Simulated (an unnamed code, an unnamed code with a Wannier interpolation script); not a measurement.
# SnS (Pnma): what limits a Wannier interpolation of GW, part 2 of 2

Aim: vary the Wannier model and the GW settings for SnS (Pnma) and see what the interpolated bands lose.

unnamed code; maximally localised Wannier functions, PBE, plane waves, PAW. Known limits of the many-body steps: not at the basis limit; no spin-orbit coupling; coarse k mesh.

So far. Step 3 (Wannier model on 2×4×4): Near the gap the model misses directly solved bands by 21.7 meV r.m.s. and by 187 meV at most in the window tested. This tests the starting bands, not the corrections carried with them.

### Step 4. A faulty Wannier input (continued)

No frozen window. The electronic bands at the labelled points (eV, zero at the valence-band top; v1 is the highest filled band, c1 the lowest empty one):

```tsv
point	v4	v3	v2	v1	c1	c2	c3	c4
Γ	-1.93	-1.19	-0.80	-0.54	0.94	3.23	3.36	3.39
halfway	-1.99	-1.73	-0.74	-0.56	1.63	3.18	3.31	3.44
X	-2.15	-2.15	-0.63	-0.63	2.68	2.68	3.40	3.40
halfway	-1.64	-1.64	-0.54	-0.54	1.79	1.79	2.83	2.83
S	-1.11	-1.11	-1.11	-1.11	1.63	1.63	1.63	1.63
halfway	-1.11	-1.11	-1.01	-1.01	1.37	1.37	1.71	1.71
Y	-1.04	-1.04	-0.95	-0.95	1.25	1.25	1.65	1.65
halfway	-1.74	-0.84	-0.77	-0.25	1.15	1.41	2.53	2.64
Γ	-1.93	-1.19	-0.80	-0.54	0.94	3.23	3.36	3.39
halfway	-1.37	-1.17	-0.58	-0.28	1.40	1.50	2.47	2.59
Z	-1.00	-1.00	-0.11	-0.11	1.49	1.49	1.97	1.97
halfway	-0.87	-0.87	-0.08	-0.08	1.44	1.44	1.97	1.97
U	-0.79	-0.79	-0.07	-0.07	1.44	1.44	1.92	1.92
halfway	-1.73	-1.73	-1.25	-1.25	2.56	2.56	3.19	3.19
R	-1.68	-1.68	-1.68	-1.68	3.10	3.10	3.10	3.10
halfway	-2.13	-2.13	-1.44	-1.44	2.92	2.92	3.05	3.05
T	-2.42	-2.42	-1.39	-1.39	2.80	2.80	2.99	2.99
halfway	-1.58	-1.58	-0.93	-0.93	1.65	1.65	3.14	3.14
Z	-1.00	-1.00	-0.11	-0.11	1.49	1.49	1.97	1.97
jump to X	-2.15	-2.15	-0.63	-0.63	2.68	2.68	3.40	3.40
halfway	-1.16	-1.16	-0.75	-0.75	2.04	2.04	2.87	2.87
U	-0.79	-0.79	-0.07	-0.07	1.44	1.44	1.92	1.92
jump to Y	-1.04	-1.04	-0.95	-0.95	1.25	1.25	1.65	1.65
halfway	-2.23	-2.23	-0.94	-0.94	1.42	1.42	2.92	2.92
T	-2.42	-2.42	-1.39	-1.39	2.80	2.80	2.99	2.99
jump to S	-1.11	-1.11	-1.11	-1.11	1.63	1.63	1.63	1.63
```

The same for Kohn-Sham, solved directly:

```tsv
point	v4	v3	v2	v1	c1	c2	c3	c4
Γ	-1.93	-1.21	-0.82	-0.56	0.92	2.91	2.96	3.02
X	-2.15	-2.15	-0.65	-0.65	2.64	2.64	2.69	2.69
S	-1.11	-1.11	-1.11	-1.11	1.63	1.63	1.63	1.63
Y	-1.04	-1.04	-0.95	-0.95	1.25	1.25	1.65	1.65
Γ	-1.93	-1.21	-0.82	-0.56	0.92	2.91	2.96	3.02
Z	-1.00	-1.00	-0.11	-0.11	1.49	1.49	1.97	1.97
U	-0.79	-0.79	-0.07	-0.07	1.44	1.44	1.92	1.92
R	-1.68	-1.68	-1.68	-1.68	2.62	2.62	2.62	2.62
T	-2.43	-2.43	-1.49	-1.49	2.79	2.79	2.97	2.97
Z	-1.00	-1.00	-0.11	-0.11	1.49	1.49	1.97	1.97
X	-2.15	-2.15	-0.65	-0.65	2.64	2.64	2.69	2.69
U	-0.79	-0.79	-0.07	-0.07	1.44	1.44	1.92	1.92
Y	-1.04	-1.04	-0.95	-0.95	1.25	1.25	1.65	1.65
T	-2.43	-2.43	-1.49	-1.49	2.79	2.79	2.97	2.97
```

The fault put into this input: nothing frozen.

### Step 5. G0W0: 2×4×4 mesh, 727 empty bands, screening to 140 eV

G0W0 replaces the xc potential by the self-energy, built once from these orbitals. Only a window of levels is corrected, while the sums run over the empty bands that the input names.

This step: G0W0 on PBE, plane waves, PAW.

Contents of input.yaml:

```yaml
crystal:
  lattice:
    - [11.2, 0.0, 0.0]
    - [0.0, 3.987, 0.0]
    - [0.0, 0.0, 4.334]
  atoms:
    - { symbol: Sn, position: [0.1194, 0.25, 0.1198] }
    - { symbol: Sn, position: [0.3806, 0.75, 0.6198] }
    - { symbol: Sn, position: [0.6194, 0.25, 0.3802] }
    - { symbol: Sn, position: [0.8806, 0.75, 0.8802] }
    - { symbol: S, position: [0.8508, 0.25, 0.4793] }
    - { symbol: S, position: [0.6492, 0.75, 0.9793] }
    - { symbol: S, position: [0.3508, 0.25, 0.0207] }
    - { symbol: S, position: [0.1492, 0.75, 0.5207] }
kpoints:
  mp_grid: { grid: [2, 4, 4] }
hamiltonian:
  xc: pbe
scf:
  occupations: { method: fixed }
gw:
  n_empty_bands: 727
  ecut_chi: 140.0
  qp_bands: [v16, c10]
  screening: { model: contour_deformation }
```

Run with:

```
dft run input.yaml --threads 3 --pin off --max-ram 92160MiB --backend cuda --events-out ev --progress --plain --runs-dir out --devices 1 --max-vram 13GiB  # rebuilt from the run's record
```

Numbers of over 12 decimals in the logs are rounded to 6 here.

The log of the run:

```text
GPUs: using 1 of 1 available (devices: 1).
[...]
GPU FFT provider: cuFFT
GPU libraries: cuBLAS 13.8.2, cuFFT 12.4.0, cuSOLVER 12.3.4
Crystal: 8 atoms, lattice volume = 193.532 Å³
Basis set: ecut = 420 eV, 3783 PW (Γ)
Bands: 48, of which v1, the nominal top of the filled ones, is band 40 counted from 1 (39 counted from 0)
Symmetry: 8 space group operations
[...]
k-points: 18 of 32
[...]
0    32      4.8239   -16.4593     2.8836   -13.0921  0.6931     4.3359     4.3404  root
[...]
17    47     12.7994    -8.9502    -4.8223   -13.8522  0.7224    12.8793    12.8792  root
    17    48     12.7994    -8.9502    -4.8223   -13.8522  0.7224    12.8793    12.8792  root
    17    49     14.7892    -8.8828    -5.5996   -14.5941  0.7095    14.9012    14.9009  root
    17    50     14.7892    -8.8828    -5.5996   -14.5941  0.7095    14.9012    14.9009  root
[key lines of the parts left out:]
SCF converged after 6 iterations
Free energy (F): -27708.694846 eV
Fermi energy:    8.232163 eV
```

Run time: 98 s. Hardware: 1 × NVIDIA H100 80GB HBM3 (shared by 6 runs) with 3 threads of AMD EPYC 7R13 (Zen 3), shared host; peak memory 2.5 GiB; 3 min of CPU time.

The G0W0 gap on the mesh is 1.328 eV.

### Step 6. G0W0: 2×4×4 mesh, 338 empty bands, screening to 84 eV, plasmon pole

Changes to input.yaml since step 5:

```diff
@@ -21,5 +21,5 @@
 gw:
-  n_empty_bands: 727
-  ecut_chi: 140.0
+  n_empty_bands: 338
+  ecut_chi: 84
   qp_bands: [v16, c10]
-  screening: { model: contour_deformation }
+  screening: { model: godby_needs }
```

The log of the run:

```text
GPUs: using 1 of 1 available (devices: 1).
[...]
GPU FFT provider: cuFFT
GPU libraries: cuBLAS 13.8.2, cuFFT 12.4.0, cuSOLVER 12.3.4
Crystal: 8 atoms, lattice volume = 193.532 Å³
Basis set: ecut = 420 eV, 3783 PW (Γ)
Bands: 48, of which v1, the nominal top of the filled ones, is band 40 counted from 1 (39 counted from 0)
Symmetry: 8 space group operations
[...]
k-points: 18 of 32
[...]
0    32      4.8239   -16.4593     2.9273   -13.0921  0.7547     4.3886     4.3841  root
[...]
17    47     12.7994    -8.9502    -4.5214   -13.8522  0.7727    13.1794    13.1801  root
    17    48     12.7994    -8.9502    -4.5214   -13.8522  0.7727    13.1794    13.1801  root
    17    49     14.7892    -8.8828    -5.2271   -14.5941  0.7515    15.2683    15.2734  root
    17    50     14.7892    -8.8828    -5.2271   -14.5941  0.7515    15.2683    15.2734  root
[key lines of the parts left out:]
SCF converged after 6 iterations
Free energy (F): -27708.694846 eV
Fermi energy:    8.232163 eV
```

Wall time 2.1 min (1 × NVIDIA H100 80GB HBM3 (shared by 6 runs) with 3 threads); peak memory 2.2 GiB; 4.3 min of CPU time.

The G0W0 gap on the mesh is 1.199 eV.

### Step 7. Interpolated results

Times are wall times on 1 × NVIDIA H100 80GB HBM3 (shared by 6 runs) with 3 threads of AMD EPYC 7R13 (Zen 3), shared host, good to a factor of about two.

```tsv
GW mesh	empty bands	cutoff (eV)	frequency	gap on mesh (eV)	gap over zone (eV)	direct gap (eV)	valence width (eV)	GW time
2×4×4	727	140	contour deformation	1.328	0.962	1.161	8.341	98 s
2×4×4	338	84	plasmon pole	1.199	0.891	1.071	8.616	2.1 min
```

### Step 8. Results

* 2×4×4 mesh, 727 empty bands, screening to 140 eV: 0.96 eV
* 2×4×4 mesh, 338 empty bands, screening to 84 eV, plasmon pole: 0.89 eV

The largest change, −0.07 eV in the gap over the zone, comes with 2×4×4 mesh, 338 empty bands, screening to 84 eV, plasmon pole. The first run is a reference, not a converged one, and where a row moves several settings no single cause can be named. Coarser Wannier mesh (2×4×4): the miss near the gap goes from 2 (the model on 4×8×8) to 22 meV and the total spread from 74.2 to 65.5 Å². Nothing frozen (2×4×4): the miss near the gap goes from 22 (the model on 2×4×4) to 139 meV and the total spread from 65.5 to 61.9 Å². With 2×4×4 mesh, 338 empty bands, screening to 84 eV, plasmon pole the gap over the zone moves by −0.07 eV and that on the mesh by −0.13 eV. Gaps over the zone and on the mesh differ where an edge lies off the mesh, or where a GW run starts from another density: the starting gap over the zone is 0.758 eV, on the GW meshes it is 0.989 eV. The 2×4×4 mesh is coarse for this cell (its supercell is 16 Å along the shortest edge). The RPA ε∞ on it, from the PBE start, is 12.51, 13.14 and 17.37; such meshes misread the long-range screening, most where the gap is narrow. The many-body steps are scalar-relativistic: spin-orbit coupling is not in them.

[Paths, hosts, dates, memory and timing lines, banners, echoed tables and standing remarks are left out of the program output.]

[Logs are printed without paths, hosts, clocks, repeated set-up lines and the standing remarks that a program may print on its own settings, such as how far it seeks lower states.]

[Runs of the session that timed out or met a known fault of the program may be left out.]

[Hosts, paths, dates, database ids (printed as entryN), source tags and the programs' standing remarks are cut or masked in the printed files.]
